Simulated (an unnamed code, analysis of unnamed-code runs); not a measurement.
# SrCl2 (Fm-3m):V_Cl, thermodynamic levels from a 135-atom cell

Wanted: the transition levels of a vacancy in SrCl2 (Fm-3m), from a cell of 135 host atoms with 1 Cl taken out.

Calculated with the unnamed code; place-levels on LDA runs: charge-transition levels and formation energies with image-charge correction and potential alignment at the atomic sites.

## (1) Set-up

The cell holds 134 atoms: 45 Sr and 89 Cl. Cell: a = 14.429 Å, b = 14.429 Å, c = 24.048 Å, α = 60.0°, β = 60.0°, γ = 60.0°. It derives from SrCl2 (space group Fm-3m). Nearest the centre at fractional (0.250, 0.583, 0.550): Sr84 at 2.95 Å, Sr39 at 2.95 Å, Sr69 at 2.95 Å, Sr81 at 2.95 Å, Cl41 at 3.40 Å, Cl71 at 3.40 Å, Cl26 at 3.40 Å, Cl38 at 3.40 Å.

Screening for the image-charge correction: ε∞ = 3.02, ε0 = 7.80, from a response run on this crystal (DFPT, PBEsol) at that run's own cell.

The cell's shortest repeat is 14.4 Å.

## (2) The runs of each charge state

Levels follow from differences of total energies between charge states, each relaxed by itself.

Each atom starts 0.05 Å or so off its site in a random direction: a symmetric start keeps its symmetry, and would miss off-centre moves and Jahn–Teller distortions. Forces are taken at the zone centre alone. The cell holds 1 electron fewer than the neutral one, with a uniform background that keeps it neutral on the whole.

The sampling was tested on the host first: at the k-points planned (1x1x1 Gamma-centred) its energy lies 0.000 eV an atom from the dense-mesh value, under the bound of 0.02 eV set for this test; that bounds the host's error, not the defect's.

One of the inputs; charge, spin and start change from state to state.

qp1.relax_smeared/input.yaml reads:

```yaml
crystal:
  lattice:
    - [0.0, 3.40095888, 3.40095888]
    - [3.40095888, 0.0, 3.40095888]
    - [3.40095888, 3.40095888, 0.0]
  atoms:
    - { symbol: Sr, position: [0.0, 0.0, 0.0] }
    - { symbol: Cl, position: [0.75, 0.75, 0.75] }
    - { symbol: Cl, position: [0.25, 0.25, 0.25] }
  supercell: [3, 3, 5]
  defects: [{ vacancy: 22 }]
total_charge: 1
basis:
  ecutwfc: 420
  xc_grid: 2
hamiltonian:
  xc: lda
kpoints:
  mp_grid: { grid: [1, 1, 1] }
scf:
  occupations: { method: fermi_dirac, width: 0.01 }
  max_iter: 80
output:
  forces: true
  charged_corrections: { epsilon: 3.02, static_epsilon: 7.8 }
relax:
  f_tol: 0.01
  max_steps: 80
  random_displacement: { amplitude: 0.05, seed: 7 }
checkpoint:
  write: "../qp1.relax_smeared.run"
  compress: false
  write_wavefunctions: true
  write_every: 100000
```

Run with:

```bash
$ dft run input.yaml --threads 4 --pin off --max-ram 15073MiB --backend cpu --events-out ev --progress --plain --runs-dir out
```

The run of this state that the levels use, under LDA:

qp1.point/input.yaml reads:

```yaml
crystal:
  checkpoint: "../qp1.relax_smeared.run"
  host: checkpoint
total_charge: 1
basis:
  ecutwfc: 420
  xc_grid: 2
hamiltonian:
  xc: lda
kpoints:
  mp_grid: { grid: [1, 1, 1] }
scf:
  occupations: { method: fermi_dirac, width: 0.01 }
  max_iter: 80
output:
  forces: true
  eigenvalues: true
  charged_corrections:
    epsilon: 3.02
    static_epsilon: 7.8
    defect_position: [0.25, 0.583333, 0.55]
  eigenstates: { localisation: true }
  populations: true
  band_densities: [{ bands: [v1, v1] }, { bands: [c1, c1] }]
  write_density: true
  write_potential: true
  volumetric_format: npy
checkpoint:
  write: "../qp1.point.run"
  compress: false
  write_wavefunctions: false
  write_every: 100000
```

Relaxations under LDA at the zone centre alone; times on 4 threads of Arm Neoverse V2, shared host:

```
charge  moment (μB)  occupations    outcome  steps  largest displacement against the far atoms (Å)     time
    +1            0  fermi-dirac  converged      5                                            0.28    5 min
     0            1  fermi-dirac  converged      4                                            0.06  8.4 min
```

Single points under LDA at the zone centre alone; times on 4 threads of Arm Neoverse V2, shared host:

```
charge  moment (μB)  occupations    outcome     time
    +1            0  fermi-dirac  converged    2 min
     0            1  fermi-dirac  converged  4.5 min
```

Distances (Å) from the ideal centre to the nearest atoms after relaxation with LDA:

```
charge  moment (μB)       1.       2.       3.       4.       5.       6.
     0            1  Sr 2.94  Sr 2.94  Sr 2.95  Sr 2.95  Cl 3.34  Cl 3.34
    +1            0  Cl 3.12  Cl 3.12  Cl 3.13  Cl 3.13  Cl 3.13  Cl 3.13
```

## (3) Placing the levels, LDA

A charged cell interacts with its images and the background, and its potential has another zero than the host's. place-levels removes the first by a point-charge model, screened by the static dielectric constant since the ions have relaxed around the charge, and the second by comparing potentials at atoms far from the defect.

The host is a run of the defect-free crystal in the same cutoffs, grids and k-points, so that basis and sampling errors cancel in part in the differences. Its band edges come from a run of the primitive cell that searches the zone for them. Chemical potentials are energies per atom of Cl (Cl2 molecule), run with the same functional and cutoff.

levels.point.yaml reads:

```yaml
host:
  run: host.point.run
  levels_from: { run: edges.point.run }
states: [qp1.point.run, q0_M1.point.run]
geometry_from:
  qp1.point.run: qp1.relax_smeared.run
  q0_M1.point.run: q0_M1.relax_smeared.run
  host.point.run: host.relax.run
chemical_potentials:
  Cl:
    energy: -1043.763907
    dataset: "<sha256 of the dataset>"
epsilon: 3.02
static_epsilon: 7.8
vertical:
  - { from: qp1.point.run, to: qp1.point_neutral.run }
```

Run with:

```bash
$ dft place-levels levels.point.yaml -- --threads 4 --pin off --max-ram 15073MiB
```

Numbers of over 12 decimals in the logs are rounded to 6 here.

The log of the run:

```text
[... repeated set-up lines and file paths are left out, and long positions are rounded to six places ...]
(+1/0) 4.361 eV above the valence edge, 0.741 eV under the conduction edge
formation energy of charge +1: +0.439 eV with the Fermi level at the valence edge
formation energy of charge 0: +4.800 eV with the Fermi level at the valence edge
vertical +1 to 0: no energy, since no alignment is typed
  the change from vertical[0].from (qp1.point.run) to vertical[0].to (qp1.point_neutral.run): by its potential at epsilon 3.02 it stands at 0.259 0.592 0.552, with an rms radius of about 6.0 Å (3.0 3.0 4.2 Å across the planes of the cell's vectors); [...]
  edges by lda of host.levels_from (edges.point.run), its mesh sampled to repeats of 33.67 Å (the valence edge +0.180 eV and the conduction edge -0.069 eV from those of the host's own run), gap 5.102 eV; the host is sampled to repeats of 14.43 Å
  the defect's cells are sampled to repeats of 14.43 Å, like sampling
  charge +1: -248263.6424 eV with its correction of +0.099 eV, at epsilon 7.8, aligned at sites: -0.0656 eV, mean over 86 atomic sites at or beyond 7.21 Å from the defect at [0.2500, 0.5833, 0.5500], with +0.000000 for the charge's moments and without [...]
  charge 0: +0.000 eV for its dipole among its images, +0.000 omitted
  of states[0] (qp1.point.run): it parts from the run at its places by a charge that spreads by about 3 Å along one vector (2 Å or more is wide), by its potential at epsilon 3.02, taken for that of held ions (one typed too small widens it), where the cell [...]
  of states[1] (q0_M1.point.run): its only k-point is the zone centre, where a defect's energies can be off by tenths of an eV or more: see "From the zone centre to a mesh" in the quickstart
  of vertical[0].from (qp1.point.run): its only k-point is the zone centre, where a defect's energies can be off by tenths of an eV or more: see "From the zone centre to a mesh" in the quickstart; [...]
  of vertical[0].to (qp1.point_neutral.run): its only k-point is the zone centre, where a defect's energies can be off by tenths of an eV or more: see "From the zone centre to a mesh" in the quickstart; [...]
```

It took 0.31 s on 4 threads of Arm Neoverse V2, shared host.

Levels between the charges placed, in eV above the valence top:

```
     gap (eV)  (+1/0)
LDA      5.10    4.36
```

Corrections by state:

```
charge  moment (μB)  image terms and alignment (eV)  band filling (eV)  ε used  over the lowest of its charge, as the program ranks them, band filling apart (eV)
    +1          0.0                           0.099                  -    7.80                                                                              0.000
     0          1.0                           0.000                  -       -                                                                              0.000
```

The charged structures listed were also run neutral, and place-levels reads from each pair, by the potential or the spins, how wide the charge is by which they differ; that can be the carrier of either run.

```
charge  rms radius (Å)  spread where it is widest against the cell (Å)  wide from (Å)  reading
    +1             6.0                                            3.02           2.04     wide
```

The neutral runs of these pairs need not share the spin of the lowest neutral state, and very wide values only mean spread over the cell.

From the program's caveats on the states, each cut to its opening words:

- charge +1: it parts from the run at its places by a charge that spreads by about 3 Å along one vector (2 Å or more is wide), by its potential at epsilon 3.02, taken for [...]
- charge +1, 0 (1 μB): its only k-point is the zone centre, where a defect's energies can be off by tenths of an eV or more
- charge +1: its displacements don't fall off away from the defect: farther atoms stand 0.021 Å off the host's places

The host's formation energy from the elements is -2.749 eV per atom; it sets how far the chemical potentials can move.

Limit set by the element alone; other compounds of these elements are not counted. Chemical potentials from the elements' reference states: Cl 0.00 eV, Sr -8.25 eV. Formation energy by charge state (Cl-rich; gap 5.10 eV):

```
charge  at valence top (eV)  at conduction bottom (eV)  correction included (eV)
    +1                 0.44                       5.54                      0.10
     0                 4.80                       4.80                      0.00
```

```csv
Fermi level (eV),lowest formation energy (eV)
0.00,0.44
0.46,0.90
0.93,1.37
1.39,1.83
1.85,2.29
2.32,2.76
2.78,3.22
3.25,3.69
3.71,4.15
4.17,4.61
4.64,4.80
5.10,4.80
```

Limit set by the element alone; other compounds of these elements are not counted. Chemical potentials from the elements' reference states: Sr 0.00 eV, Cl -4.12 eV. Formation energies (Sr-rich), with the Fermi level at the valence top and at the conduction bottom (gap 5.10 eV):

```
charge  at valence top (eV)  at conduction bottom (eV)  correction included (eV)
    +1                -3.68                       1.42                      0.10
     0                 0.68                       0.68                      0.00
```

(Fermi level (eV), lowest formation energy (eV)): (0.00, -3.68), (0.46, -3.22), (0.93, -2.76), (1.39, -2.29), (1.85, -1.83), (2.32, -1.37), (2.78, -0.90), (3.25, -0.44), (3.71, 0.03), (4.17, 0.49), (4.64, 0.68), (5.10, 0.68)

## (4) Results

```
gap of the host                                                          : 5.10 eV (LDA)
level (plus 1/0)                                                         : 4.36 eV above the valence top
lowest of the charges placed, just above the valence top (0.02 eV)       : +1
lowest of the charges placed, just below the conduction bottom (0.02 eV) : 0
lowest formation energy at mid-gap of the charges run, Cl-rich           : 2.99 eV
lowest formation energy at mid-gap of the charges run, Sr-rich           : -1.13 eV
```

**Reading.** Of the charges placed (0 and +1), the lowest changes at 4.36 eV (+1/0) above the valence top, in a gap of 5.10 eV. Charges above +1 and below 0 were not placed, so these runs say nothing of levels that involve them. States placed: +1 at 0 μB; 0 at 1 μB. Other spin states or structures, where not listed, weren't placed. What this leaves open: LDA makes the gap too small and tends to spread out bound carriers; where a gas molecule sets a chemical potential or the host's formation energy, its binding is uncorrected.

[Logs are printed without paths, hosts, clocks, repeated set-up lines and the standing remarks that a program may print on its own settings, such as how far it seeks lower states.]

[Hosts, paths, dates, database ids (printed as entryN), source tags and the programs' standing remarks are cut or masked in the printed files.]

[Where a table of states has a column of steps, it counts the stored structures, which are thinned; the runs took as many ionic steps or more.]

[A defect's name tells the site on which it was built; relaxed atoms can leave that site.]

[For some hosts the program warned that the k-mesh of the response run may be too coarse for force constants and the static dielectric constant; such warnings are not shown here.]
